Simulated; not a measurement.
**Charge state +1 of Na_Mg in MgO (Fm-3m)**

One charge state (+1) of a substitutional impurity in MgO (Fm-3m), run in a cell of 54 host atoms with 1 Mg taken out and 1 Na put in.

Program: an electronic-structure code. Level of theory: plane-wave PAW DFT, r2SCAN; relaxation and single points of a defect supercell at fixed charge in a uniform background. Results are calculated unless marked as measured.

**1. The starting structure**

The cell holds 54 atoms: 26 Mg, 27 O and 1 Na. Cell: a = 8.925 Å, b = 8.925 Å, c = 8.925 Å, α = 60.0°, β = 60.0°, γ = 60.0°. It derives from MgO (space group Fm-3m). Nearest the centre at fractional (0.667, 0.667, 0.333): Na51 at 0.00 Å, O28 at 2.10 Å, O44 at 2.10 Å, O32 at 2.10 Å, O34 at 2.10 Å, O46 at 2.10 Å, O50 at 2.10 Å, Mg9 at 2.98 Å. The cell carries charge +1.

Screening for the image-charge correction: ε∞ = 3.24, ε0 = 10.37, from a response run on this crystal (DFPT, PBEsol) at that run's own cell.

The cell's shortest repeat is 8.9 Å.

Spin is on, and the cell's moment is fixed at 2 μB.

**2. Relaxing the atoms, r2SCAN**

Each atom starts 0.05 Å or so off its site in a random direction: a symmetric start keeps its symmetry, and would miss off-centre moves and Jahn–Teller distortions. Forces are taken at one point at (¼, ¼, ¼). The cell holds 1 electron fewer than the neutral one, with a uniform background that keeps it neutral on the whole. The moment is locked at 2 μB to get this spin state; other moments, where tried, are runs of their own.

qp1_M2.relax/input.yaml

```yaml
crystal:
  lattice:
    - [0.0, 6.31124291, 6.31124291]
    - [6.31124291, 0.0, 6.31124291]
    - [6.31124291, 6.31124291, 0.0]
  atoms:
    - { symbol: Mg, position: [0.0, 0.0, 0.0] }
    - { symbol: O, position: [0.16666667, 0.16666667, 0.16666667] }
    - { symbol: Mg, position: [0.0, 0.0, 0.33333333] }
    - { symbol: O, position: [0.16666667, 0.16666667, 0.5] }
    - { symbol: Mg, position: [0.0, 0.0, 0.66666667] }
    - { symbol: O, position: [0.16666667, 0.16666667, 0.83333333] }
    - { symbol: Mg, position: [0.0, 0.33333333, 0.0] }
    - { symbol: O, position: [0.16666667, 0.5, 0.16666667] }
    - { symbol: Mg, position: [0.0, 0.33333333, 0.33333333] }
    - { symbol: O, position: [0.16666667, 0.5, 0.5] }
    - { symbol: Mg, position: [0.0, 0.33333333, 0.66666667] }
    - { symbol: O, position: [0.16666667, 0.5, 0.83333333] }
    - { symbol: Mg, position: [0.0, 0.66666667, 0.0] }
    - { symbol: O, position: [0.16666667, 0.83333333, 0.16666667] }
    - { symbol: Mg, position: [0.0, 0.66666667, 0.33333333] }
    - { symbol: O, position: [0.16666667, 0.83333333, 0.5] }
    - { symbol: Mg, position: [0.0, 0.66666667, 0.66666667] }
    - { symbol: O, position: [0.16666667, 0.83333333, 0.83333333] }
    - { symbol: Mg, position: [0.33333333, 0.0, 0.0] }
    - { symbol: O, position: [0.5, 0.16666667, 0.16666667] }
    - { symbol: Mg, position: [0.33333333, 0.0, 0.33333333] }
    - { symbol: O, position: [0.5, 0.16666667, 0.5] }
    - { symbol: Mg, position: [0.33333333, 0.0, 0.66666667] }
    - { symbol: O, position: [0.5, 0.16666667, 0.83333333] }
    - { symbol: Mg, position: [0.33333333, 0.33333333, 0.0] }
    - { symbol: O, position: [0.5, 0.5, 0.16666667] }
    - { symbol: Mg, position: [0.33333333, 0.33333333, 0.33333333] }
    - { symbol: O, position: [0.5, 0.5, 0.5] }
    - { symbol: Mg, position: [0.33333333, 0.33333333, 0.66666667] }
    - { symbol: O, position: [0.5, 0.5, 0.83333333] }
    - { symbol: Mg, position: [0.33333333, 0.66666667, 0.0] }
    - { symbol: O, position: [0.5, 0.83333333, 0.16666667] }
    - { symbol: Mg, position: [0.33333333, 0.66666667, 0.33333333] }
    - { symbol: O, position: [0.5, 0.83333333, 0.5] }
    - { symbol: Mg, position: [0.33333333, 0.66666667, 0.66666667] }
    - { symbol: O, position: [0.5, 0.83333333, 0.83333333] }
    - { symbol: Mg, position: [0.66666667, 0.0, 0.0] }
    - { symbol: O, position: [0.83333333, 0.16666667, 0.16666667] }
    - { symbol: Mg, position: [0.66666667, 0.0, 0.33333333] }
    - { symbol: O, position: [0.83333333, 0.16666667, 0.5] }
    - { symbol: Mg, position: [0.66666667, 0.0, 0.66666667] }
    - { symbol: O, position: [0.83333333, 0.16666667, 0.83333333] }
    - { symbol: Mg, position: [0.66666667, 0.33333333, 0.0] }
    - { symbol: O, position: [0.83333333, 0.5, 0.16666667] }
    - { symbol: Mg, position: [0.66666667, 0.33333333, 0.33333333] }
    - { symbol: O, position: [0.83333333, 0.5, 0.5] }
    - { symbol: Mg, position: [0.66666667, 0.33333333, 0.66666667] }
    - { symbol: O, position: [0.83333333, 0.5, 0.83333333] }
    - { symbol: Mg, position: [0.66666667, 0.66666667, 0.0] }
    - { symbol: O, position: [0.83333333, 0.83333333, 0.16666667] }
    - { symbol: Na, position: [0.66666667, 0.66666667, 0.33333333] }
    - { symbol: O, position: [0.83333333, 0.83333333, 0.5] }
    - { symbol: Mg, position: [0.66666667, 0.66666667, 0.66666667] }
    - { symbol: O, position: [0.83333333, 0.83333333, 0.83333333] }
  host:
    repeats: [3, 3, 3]
    atoms:
      - { symbol: Mg, position: [0.0, 0.0, 0.0] }
      - { symbol: O, position: [0.5, 0.5, 0.5] }
total_charge: 1
basis:
  ecutwfc: 500
  xc_grid: 2
hamiltonian:
  xc: r2scan
  pseudopotentials: { kind: paw, paw: { folder: soft_1 } }
kpoints:
  mp_grid: { grid: [1, 1, 1], shift: [0.25, 0.25, 0.25] }
magnetization:
  spin_polarized: true
  initial_magnetization: 2
  spin_locking: { lock_magnetization: hard }
scf:
  occupations: { method: fixed }
  max_iter: 100
output:
  forces: true
  charged_corrections:
    epsilon: 3.24
    static_epsilon: 10.37
    defect_position: [0.666667, 0.666667, 0.333333]
relax:
  f_tol: 0.02
  max_steps: 80
  random_displacement: { amplitude: 0.05, seed: 9257 }
checkpoint:
  write: "../qp1_M2.relax.run"
  compress: false
  write_wavefunctions: true
  write_every: 100000
```

Command:

```sh
dft run input.yaml --threads 4 --pin off --max-ram 7536MiB --backend cpu --events-out ev --progress --plain --runs-dir out
```

Numbers of over 12 decimals in the logs are rounded to 6 here.

What it wrote:

```text
[... repeated set-up lines and file paths are left out, and long positions are rounded to six places ...]
Warning: This run holds its total moment fixed (magnetization.spin_locking.lock_magnetization: hard) and mixes its density by anderson or broyden (scf.mixing.algorithm, typed or taken by auto). [...]
Engine: dft, x86_64-unknown-linux-gnu
Pseudopotentials: kind: paw
Pseudopotential: Mg, paw, valence charge 10, recommended cutoff 500 eV (meta_gga), soft_1/Mg.paw
Pseudopotential: O, paw, valence charge 6, recommended cutoff 500 eV (meta_gga), soft_1/O.paw
Pseudopotential: Na, paw, valence charge 9, recommended cutoff 500 eV (meta_gga), soft_1/Na.paw
Functional definition: r2SCAN
  parameter k0 = 0.174
  parameter k1 = 0.065
  parameter a1 = 4.9479
  exchange = r2scan_x(k0 = k0, k1 = k1, a1 = a1)
  correlation = r2scan_c
Crystal: 54 atoms, lattice volume = 502.776 Å³
Basis set: ecut = 500 eV, 12675 PW (Γ), exchange–correlation on 144×144×144 points (8 copies of the dense FFT grid, shifted against one another)
Bands: 270, of which v1, the nominal top of the filled ones, is band 215 counted from 1 (214 counted from 0)
Symmetry: 1 space group operations
k-points: 1
Non-local potential: Mg, projectors of the file, l = 0: 3, l = 1: 2, l = 2: 1
Non-local potential: O, projectors of the file, l = 0: 2, l = 1: 2, l = 2: 1
Non-local potential: Na, projectors of the file, l = 0: 3, l = 1: 2, l = 2: 1
PAW form: soft (Blöchl's): semilocal exchange-correlation on the pseudo side does not see the compensation charge
PAW frozen core: Mg, regenerated for the run's functional (the file was generated under x = pbe(κ = 0.804, μ = 0.219515), c = pbe(β = 0.066725))
PAW frozen core: O, regenerated for the run's functional (the file was generated under x = pbe(κ = 0.804, μ = 0.219515), c = pbe(β = 0.066725))
PAW frozen core: Na, regenerated for the run's functional (the file was generated under x = pbe(κ = 0.804, μ = 0.219515), c = pbe(β = 0.066725))
PAW one-centre angular grid: Mg, 302 points (default); XC on 224 Gauss nodes
PAW one-centre angular grid: O, 302 points (default); XC on 160 Gauss nodes
PAW one-centre angular grid: Na, 302 points (default); XC on 317 of its mesh's 2451 points in the sphere
Initial density: superposition of atomic densities (chi_scale 0.1, normalization cell, long waves kept (reshape's long-wave potential 0.03 eV rms))
Starting moments: Σ|m| = 2 μB on 54 of 54 sites
Initial wavefunctions: pseudopotential atomic-orbital guess
Functional: x = r2scan, c = r2scan; τ floored in thin density (d = 2e-4 eV/Å³)
SCF iter   1: F=—  HF=-67007.921387 eV  |F-HF|=—  |Δ(HF+E_count)|=         —  Δρ=4.72e-2 (↑4.00e-2 ↓4.72e-2)  dr2=2.15e1  dr2_τ=4.35e-1  dr2_m=1.79e-1  M=2.000 μB ∫|m|=2.048 μB  β_m=1.20  ethr=3.10e-3  ⟨swp⟩=4.0  Hψ=1588  notcnv=0  defer=104
preconditioner: auto → Resta (q_TF=auto, 2.658 Å⁻¹)  ε∞=3.0  [insulator: Δε(μ)=0.271 eV  Ē_g=16.947 eV  n_scr=168 (ndim 8)  ℏωp=24.2 eV  f_vac=0.000  ε∞_Penn≈3.0]
spin=Collinear: Resta preconditioning applied to the charge; magnetization (m = ρ↑ − ρ↓) channel mixes plain (no charge-response kernel on spin).
SCF iter   2: F=—  HF=-67012.419966 eV  |F-HF|=—  |Δ(HF+E_count)|=    4.50e0  Δρ=3.05e-2 (↑3.05e-2 ↓2.95e-2)  dr2=1.04e1  dr2_τ=9.98e-2  dr2_m=5.47e-2  M=2.000 μB ∫|m|=2.261 μB  β_m=1.20  ethr=3.10e-3  ⟨swp⟩=3.0  Hψ=1010  notcnv=0  defer=106  κ⁻¹=1.0e0(r=1)
SCF iter   3: F=—  HF=-67015.609469 eV  |F-HF|=—  |Δ(HF+E_count)|=    3.19e0  Δρ=1.51e-2 (↑1.30e-2 ↓1.51e-2)  dr2=2.64e0  dr2_τ=3.85e-2  dr2_m=4.41e-2  M=2.000 μB ∫|m|=2.312 μB  β_m=1.20  ethr=2.43e-3  ⟨swp⟩=2.0  Hψ=827  notcnv=0  defer=103  κ⁻¹=2.1e-1(r=2)
SCF iter   4: F=—  HF=-67017.087626 eV  |F-HF|=—  |Δ(HF+E_count)|=    1.48e0  Δρ=1.04e-2 (↑5.99e-3 ↓1.04e-2)  dr2=8.10e-1  dr2_τ=2.80e-2  dr2_m=1.27e-1  M=2.000 μB ∫|m|=2.307 μB  β_m=1.20  ethr=6.14e-4  ⟨swp⟩=2.5  Hψ=842  notcnv=0  defer=106  κ⁻¹=1.7e-1(r=3)
SCF iter   5: F=—  HF=-67017.366148 eV  |F-HF|=—  |Δ(HF+E_count)|=   2.79e-1  Δρ=4.90e-3 (↑4.10e-3 ↓4.90e-3)  dr2=2.39e-1  dr2_τ=4.94e-3  dr2_m=6.92e-3  M=2.000 μB ∫|m|=2.289 μB  β_m=1.20  ethr=1.88e-4  ⟨swp⟩=2.0  Hψ=535  notcnv=0  defer=106  κ⁻¹=1.8e-2(r=4)
SCF iter   6: F=—  HF=-67017.458663 eV  |F-HF|=—  |Δ(HF+E_count)|=   9.25e-2  Δρ=5.02e-3 (↑2.46e-3 ↓5.02e-3)  dr2=2.22e-1  dr2_τ=4.23e-3  dr2_m=2.05e-2  M=2.000 μB ∫|m|=2.295 μB  β_m=1.20  ethr=5.55e-5  ⟨swp⟩=2.0  Hψ=782  notcnv=0  defer=106  κ⁻¹=6.0e-3(r=5)
SCF iter   7: F=—  HF=-67017.466518 eV  |F-HF|=—  |Δ(HF+E_count)|=   7.85e-3  Δρ=2.04e-3 (↑1.74e-3 ↓2.04e-3)  dr2=3.48e-2  dr2_τ=7.89e-4  dr2_m=2.23e-3  M=2.000 μB ∫|m|=2.286 μB  β_m=1.20  ethr=5.16e-5  ⟨swp⟩=2.0  Hψ=532  notcnv=0  defer=106  κ⁻¹=3.8e-3(r=6)
SCF iter   8: F=—  HF=-67017.479002 eV  |F-HF|=—  |Δ(HF+E_count)|=   1.25e-2  Δρ=1.73e-3 (↑6.68e-4 ↓1.73e-3)  dr2=2.68e-2  dr2_τ=5.10e-4  dr2_m=2.71e-3  M=2.000 μB ∫|m|=2.285 μB  β_m=1.20  ethr=8.10e-6  ⟨swp⟩=2.0  Hψ=825  notcnv=0  defer=106  κ⁻¹=1.2e-3(r=7)
SCF iter   9: F=—  HF=-67017.481937 eV  |F-HF|=—  |Δ(HF+E_count)|=   2.93e-3  Δρ=4.05e-4 (↑3.01e-4 ↓4.05e-4)  dr2=1.45e-3  dr2_τ=3.78e-5  dr2_m=8.61e-5  M=2.000 μB ∫|m|=2.283 μB  β_m=1.20  ethr=6.22e-6  ⟨swp⟩=2.0  Hψ=530  notcnv=0  defer=106  κ⁻¹=1.5e-4(r=8)
SCF iter  10: F=—  HF=-67017.483650 eV  |F-HF|=—  |Δ(HF+E_count)|=   1.71e-3  Δρ=2.32e-4 (↑2.05e-4 ↓2.32e-4)  dr2=3.56e-4  dr2_τ=1.61e-5  dr2_m=2.28e-5  M=2.000 μB ∫|m|=2.284 μB  β_m=1.20  ethr=3.36e-7  ⟨swp⟩=2.0  Hψ=914  notcnv=0  defer=101  κ⁻¹=9.6e-5(r=8)
SCF iter  11: F=—  HF=-67017.484338 eV  |F-HF|=—  |Δ(HF+E_count)|=   6.88e-4  Δρ=1.38e-4 (↑1.29e-4 ↓1.38e-4)  dr2=1.30e-4  dr2_τ=5.45e-6  dr2_m=3.26e-6  M=2.000 μB ∫|m|=2.284 μB  β_m=1.20  ethr=8.28e-8  ⟨swp⟩=2.0  Hψ=737  notcnv=0  defer=104  κ⁻¹=2.0e-5(r=8)
SCF iter  12: F=—  HF=-67017.484644 eV  |F-HF|=—  |Δ(HF+E_count)|=   3.06e-4  Δρ=9.23e-5 (↑6.73e-5 ↓9.23e-5)  dr2=6.19e-5  dr2_τ=2.16e-6  dr2_m=4.93e-6  M=2.000 μB ∫|m|=2.283 μB  β_m=1.20  ethr=3.03e-8  ⟨swp⟩=2.0  Hψ=873  notcnv=0  defer=106  κ⁻¹=2.9e-5(r=8)
SCF iter  13: F=—  HF=-67017.484726 eV  |F-HF|=—  |Δ(HF+E_count)|=   8.15e-5  Δρ=3.01e-5 (↑2.40e-5 ↓3.01e-5)  dr2=6.62e-6  dr2_τ=2.21e-7  dr2_m=3.81e-7  M=2.000 μB ∫|m|=2.283 μB  β_m=1.20  ethr=2.33e-9  ⟨swp⟩=2.0  Hψ=1799  notcnv=0  κ⁻¹=8.7e-6(r=8)
SCF iter  14: F=-67017.484733 eV  HF=-67017.484730 eV  |F-HF|=3.04e-6  |Δ(HF+E_count)|=   4.21e-6  Δρ=1.45e-5 (↑1.42e-5 ↓1.45e-5)  dr2=1.83e-6  dr2_τ=5.03e-8  dr2_m=7.27e-8  M=2.000 μB ∫|m|=2.283 μB  ethr=1.54e-9  ⟨swp⟩=3.0  Hψ=1124  notcnv=0
SCF 1 converged in 14 iterations: F = -67017.484733 eV  dr2 = 1.83e-6
[...]
SCF iter   6: F=—  HF=-67018.670987 eV  |F-HF|=—  |Δ(HF+E_count)|=   5.90e-4  Δρ=2.11e-5 (↑2.01e-5 ↓2.11e-5)  dr2=5.88e-6  dr2_τ=1.29e-7  dr2_m=2.72e-7  M=2.000 μB ∫|m|=2.288 μB  β_m=1.20  ethr=1.09e-8  ⟨swp⟩=2.0  Hψ=839  notcnv=0  defer=97  κ⁻¹=1.4e-3(r=5)
SCF iter   7: F=—  HF=-67018.670990 eV  |F-HF|=—  |Δ(HF+E_count)|=   2.79e-6  Δρ=1.94e-5 (↑1.20e-5 ↓1.94e-5)  dr2=3.56e-6  dr2_τ=6.45e-8  dr2_m=2.63e-7  M=2.000 μB ∫|m|=2.288 μB  β_m=1.20  ethr=1.37e-9  ⟨swp⟩=2.0  Hψ=867  notcnv=0  defer=97  κ⁻¹=3.0e-4(r=6)
SCF iter   8: F=—  HF=-67018.670990 eV  |F-HF|=—  |Δ(HF+E_count)|=   1.08e-7  Δρ=1.08e-5 (↑1.02e-5 ↓1.08e-5)  dr2=1.12e-6  dr2_τ=1.74e-8  dr2_m=1.85e-8  M=2.000 μB ∫|m|=2.288 μB  β_m=1.20  ethr=8.27e-10  ⟨swp⟩=1.0  Hψ=443  notcnv=0  defer=97  κ⁻¹=6.0e-5(r=7)
SCF iter   9: F=—  HF=-67018.670990 eV  |F-HF|=—  |Δ(HF+E_count)|=   4.82e-7  Δρ=9.69e-6 (↑5.95e-6 ↓9.69e-6)  dr2=8.97e-7  dr2_τ=1.63e-8  dr2_m=5.67e-8  M=2.000 μB ∫|m|=2.288 μB  β_m=1.20  ethr=2.61e-10  ⟨swp⟩=2.5  Hψ=605  notcnv=0  defer=97  κ⁻¹=1.8e-5(r=8)
SCF iter  10: F=—  HF=-67018.670990 eV  |F-HF|=—  |Δ(HF+E_count)|=   1.37e-7  Δρ=3.31e-6 (↑1.96e-6 ↓3.31e-6)  dr2=1.06e-7  dr2_τ=2.26e-9  dr2_m=7.15e-9  M=2.000 μB ∫|m|=2.288 μB  β_m=1.20  ethr=2.09e-10  ⟨swp⟩=2.0  Hψ=614  notcnv=0  defer=97  κ⁻¹=4.9e-5(r=8)
SCF iter  11: F=—  HF=-67018.670990 eV  |F-HF|=—  |Δ(HF+E_count)|=   1.80e-8  Δρ=1.15e-6 (↑9.23e-7 ↓1.15e-6)  dr2=1.35e-8  dr2_τ=4.35e-10  dr2_m=9.63e-10  M=2.000 μB ∫|m|=2.288 μB  β_m=1.20  ethr=2.33e-11  ⟨swp⟩=3.0  Hψ=1187  notcnv=0  κ⁻¹=7.4e-5(r=8)
SCF iter  12: F=-67018.670990 eV  HF=-67018.670990 eV  |F-HF|=4.25e-9  |Δ(HF+E_count)|=   5.15e-9  Δρ=6.79e-7 (↑6.28e-7 ↓6.79e-7)  dr2=4.73e-9  dr2_τ=1.23e-10  dr2_m=5.88e-11  M=2.000 μB ∫|m|=2.288 μB  ethr=3.15e-12  ⟨swp⟩=2.0  Hψ=978  notcnv=0
SCF 5 converged in 12 iterations: F = -67018.670990 eV  dr2 = 4.73e-9
relax step   5: F+E_penalty+E_count = -67018.67099028 eV  Δ(F+E_penalty+E_count) = -2.757e-3 eV  max|allowed force component| = 9.606e-3 eV/Å  Δτ_max = 0.0049 Å  (12 SCF iters, accepted)
NSCF: frozen V_eff on 1 k-points
the band table was solved once a step of the walk had ended and its energy, with any forces and stress, was formed, with the checks that follow a solve (2177 applications of the Hamiltonian). They found nothing against the state; [...]
iter 1 solved again at ethr=1.10e-12 eV; its pass at ethr=3.10e-3 eV (dr2=4.72e-9 eV) is discarded
SCF iter   1: F=—  HF=-67018.670990 eV  |F-HF|=—  |Δ(HF+E_count)|=         —  Δρ=6.79e-7 (↑6.28e-7 ↓6.79e-7)  dr2=4.73e-9  dr2_τ=1.24e-10  dr2_m=5.95e-11  M=2.000 μB ∫|m|=2.288 μB  β_m=1.20  ethr=1.10e-12  ⟨swp⟩=2.5  Hψ=1991  notcnv=0
SCF iter   2: F=-67018.670990 eV  HF=-67018.670990 eV  |F-HF|=2.85e-9  |Δ(HF+E_count)|=   2.40e-9  Δρ=4.65e-7 (↑4.58e-7 ↓4.65e-7)  dr2=2.26e-9  dr2_τ=6.32e-11  dr2_m=1.88e-11  M=2.000 μB ∫|m|=2.288 μB  ethr=1.10e-12  ⟨swp⟩=2.0  Hψ=978  notcnv=0
SCF 6 converged in 2 iterations: F = -67018.670990 eV  dr2 = 2.26e-9
NSCF: frozen V_eff on 1 k-points
the band table was solved once a step of the walk had ended and its energy, with any forces and stress, was formed, with the checks that follow a solve (1565 applications of the Hamiltonian). They found nothing against the state; [...]
SCF converged after 2 iterations
Stability not checked: this state was not tested for a lower state beside it, because the mixer in use, unlike msr1, does not test its closes by its own steps (another_mixer; see scf.mixing.algorithm and scf.lower_state_search)
Magnetization: 2.0000 μB (216.0000 up, 214.0000 down)
Absolute magnetization: 2.2879 μB (∫|ρ↑−ρ↓|, with the PAW one-centre terms)
Spin contamination: 0.0029 ħ² per cell (⟨S²⟩ above its minimum at these occupations)
Per-site moments (μB) at R_I (Å): [(-0.00038431, 0.831772), (0.077882, 0.866838), (-0.000690005, 0.866783), [... 51 left out ...]
Free energy (F): -67018.670990 eV
Harris-Foulkes:  -67018.670990 eV  (|F-HF|=2.85e-9)
Internal energy: -67018.670990 eV  (E = F + TS)
E sigma→0 (E₀):  -67018.670990 eV
Fermi energy:    7.400047 (↑ 7.400047, ↓ 7.384467) eV
--- Per-component energies (eV) ---
  E_band       = -8328.401394
  E_kinetic    = 6629.080553
  E_local      = -45555.151248  (includes V_loc(G=0)·N_el)
  E_nonlocal   = 6746.052998
  E_hartree    = 15139.207418
  E_xc         = -2662.054747
  E_vxc        = -3837.238835  (∫ρ·V_xc dr)
  E_paw        = -12660.684692  (= ΣΔE_a)
  E_vpaw       = -2836.305322  (= ΣTr[D̂ρ^β])
  E_aug_tail   = 0.007603  (compensation charges beyond the density's cutoff)
  E_vtau       = 246.737968  (kinetic-family band-sum trace: ∫τ·v_τ [+ j·A + Jᵃ·Aᵃ] dr)
  E_ewald      = -34653.558788
  E_core_change = -1.570087  (= ΣΔE_core)
  E_smearing   = -0.000000  (= −TS)
  E_closure    = 0.000000  (closes the sum)
  E_deformation_potential = 18.310815  (in the stress; not in F)
  Σ components = -67018.670990   (vs F -67018.670990, Δ=0.00e0)
--- Forces (eV/Å), atoms counted from 1 ---
  atom   1  Mg    -0.00365607    -0.00253642    -0.00557766
  atom   2  O     -0.00346651    -0.00530309    -0.00305598
  [... 25 atoms left out ...]
  atom  28  O     -0.00113359    -0.00624325     0.00256235
  [... 3 atoms left out ...]
  atom  32  O     -0.00032562     0.00023383    -0.00539084
  [... 1 atom left out ...]
  atom  34  O      0.00040348     0.00038175     0.00088074
  atom  35  Mg     0.00030874    -0.00287889     0.00246162
  [... 8 atoms left out ...]
  atom  44  O     -0.00026874    -0.00287405    -0.00341614
  [... 1 atom left out ...]
  atom  46  O     -0.00024233    -0.00581016     0.00602616
  atom  47  Mg     0.00029090     0.00408556    -0.00004876
  [... 2 atoms left out ...]
  atom  50  O      0.00310188     0.00382310    -0.00094482
  atom  51  Na    -0.00090560     0.00102091     0.00018908
  [... 1 atom left out ...]
  atom  53  Mg     0.00490892     0.00435536     0.00451552
  [... 1 atom left out ...]
  max |Σ_I F_I| component: 4.07e-2 eV/Å
--- Charged-cell corrections in eV (Makov–Payne, q = +1.000 e, ε = 10.370) ---
  F (periodic)     = -67018.670990  (uncorrected; the corrections below are reported, never added to it)
  E_corr1          = +0.252188  (monopole, q²α_M/2εL)
  F Makov-Payne    = -67018.418802  (F + E_corr1; no measured alignment; for a localised charge, not one spread in a band: unchecked)
  no potential alignment in this run, which stands beside a crystal: run the host's input off dft write-host-input, and read the two finished runs by dft place-levels (neither reads a slab, a wire or a sheet, whose cell leaves a vacuum)
--- Band table (eV) ---
  k-point 0 ↑: bands = ["-67.3390", "-67.3383", "-67.3367", "-67.3361", [... 262 left out ...] "21.1397", "21.3233", "21.4272", "21.4654"]
  k-point 0 ↓: bands = ["-67.3396", "-67.3390", "-67.3374", "-67.3368", [... 262 left out ...] "21.2217", "21.3626", "21.4707", "21.5189"]
--- Relaxed structure (5 steps of the walk, 5 accepted, 0 SCFs on fresh bases) ---
  F+E_penalty+E_count = -67018.67099028 eV   max|allowed force component| = 9.606e-3 eV/Å
  atoms:
    - { symbol: Mg, position: [0.000142, 0.002249, -0.000654] }
    - { symbol: O, position: [0.165598, 0.167662, 0.166635] }
    [... 25 atoms left out ...]
    - { symbol: O, position: [0.490734, 0.492681, 0.508394] }
    [... 3 atoms left out ...]
    - { symbol: O, position: [0.490746, 0.842762, 0.158315] }
    [... 1 atom left out ...]
    - { symbol: O, position: [0.490438, 0.842436, 0.508075] }
    - { symbol: Mg, position: [0.333798, 0.667557, 0.665006] }
    [... 8 atoms left out ...]
    - { symbol: O, position: [0.840680, 0.492782, 0.158384] }
    [... 1 atom left out ...]
    - { symbol: O, position: [0.840352, 0.492428, 0.508175] }
    - { symbol: Mg, position: [0.665478, 0.335898, 0.664936] }
    [... 2 atoms left out ...]
    - { symbol: O, position: [0.840392, 0.842507, 0.158032] }
    - { symbol: Na, position: [0.665513, 0.667638, 0.333224] }
    [... 1 atom left out ...]
    - { symbol: Mg, position: [0.665459, 0.667522, 0.665619] }
    [... 1 atom left out ...]
```

Run time: 2.4 min. Hardware: 4 threads of Intel Xeon Platinum 8375C at 2.90GHz (Ice Lake), shared host; peak memory 2.5 GiB; 8.3 min of CPU time.

[end of part 1 of 2]

[Logs are printed without paths, hosts, clocks, repeated set-up lines and the standing remarks that a program may print on its own settings, such as how far it seeks lower states.]

[Hosts, paths, dates, database ids (printed as entryN), source tags and the programs' standing remarks are cut or masked in the printed files.]

[A defect's name tells the site on which it was built; relaxed atoms can leave that site.]

[For some hosts the program warned that the k-mesh of the response run may be too coarse for force constants and the static dielectric constant; such warnings are not shown here.]
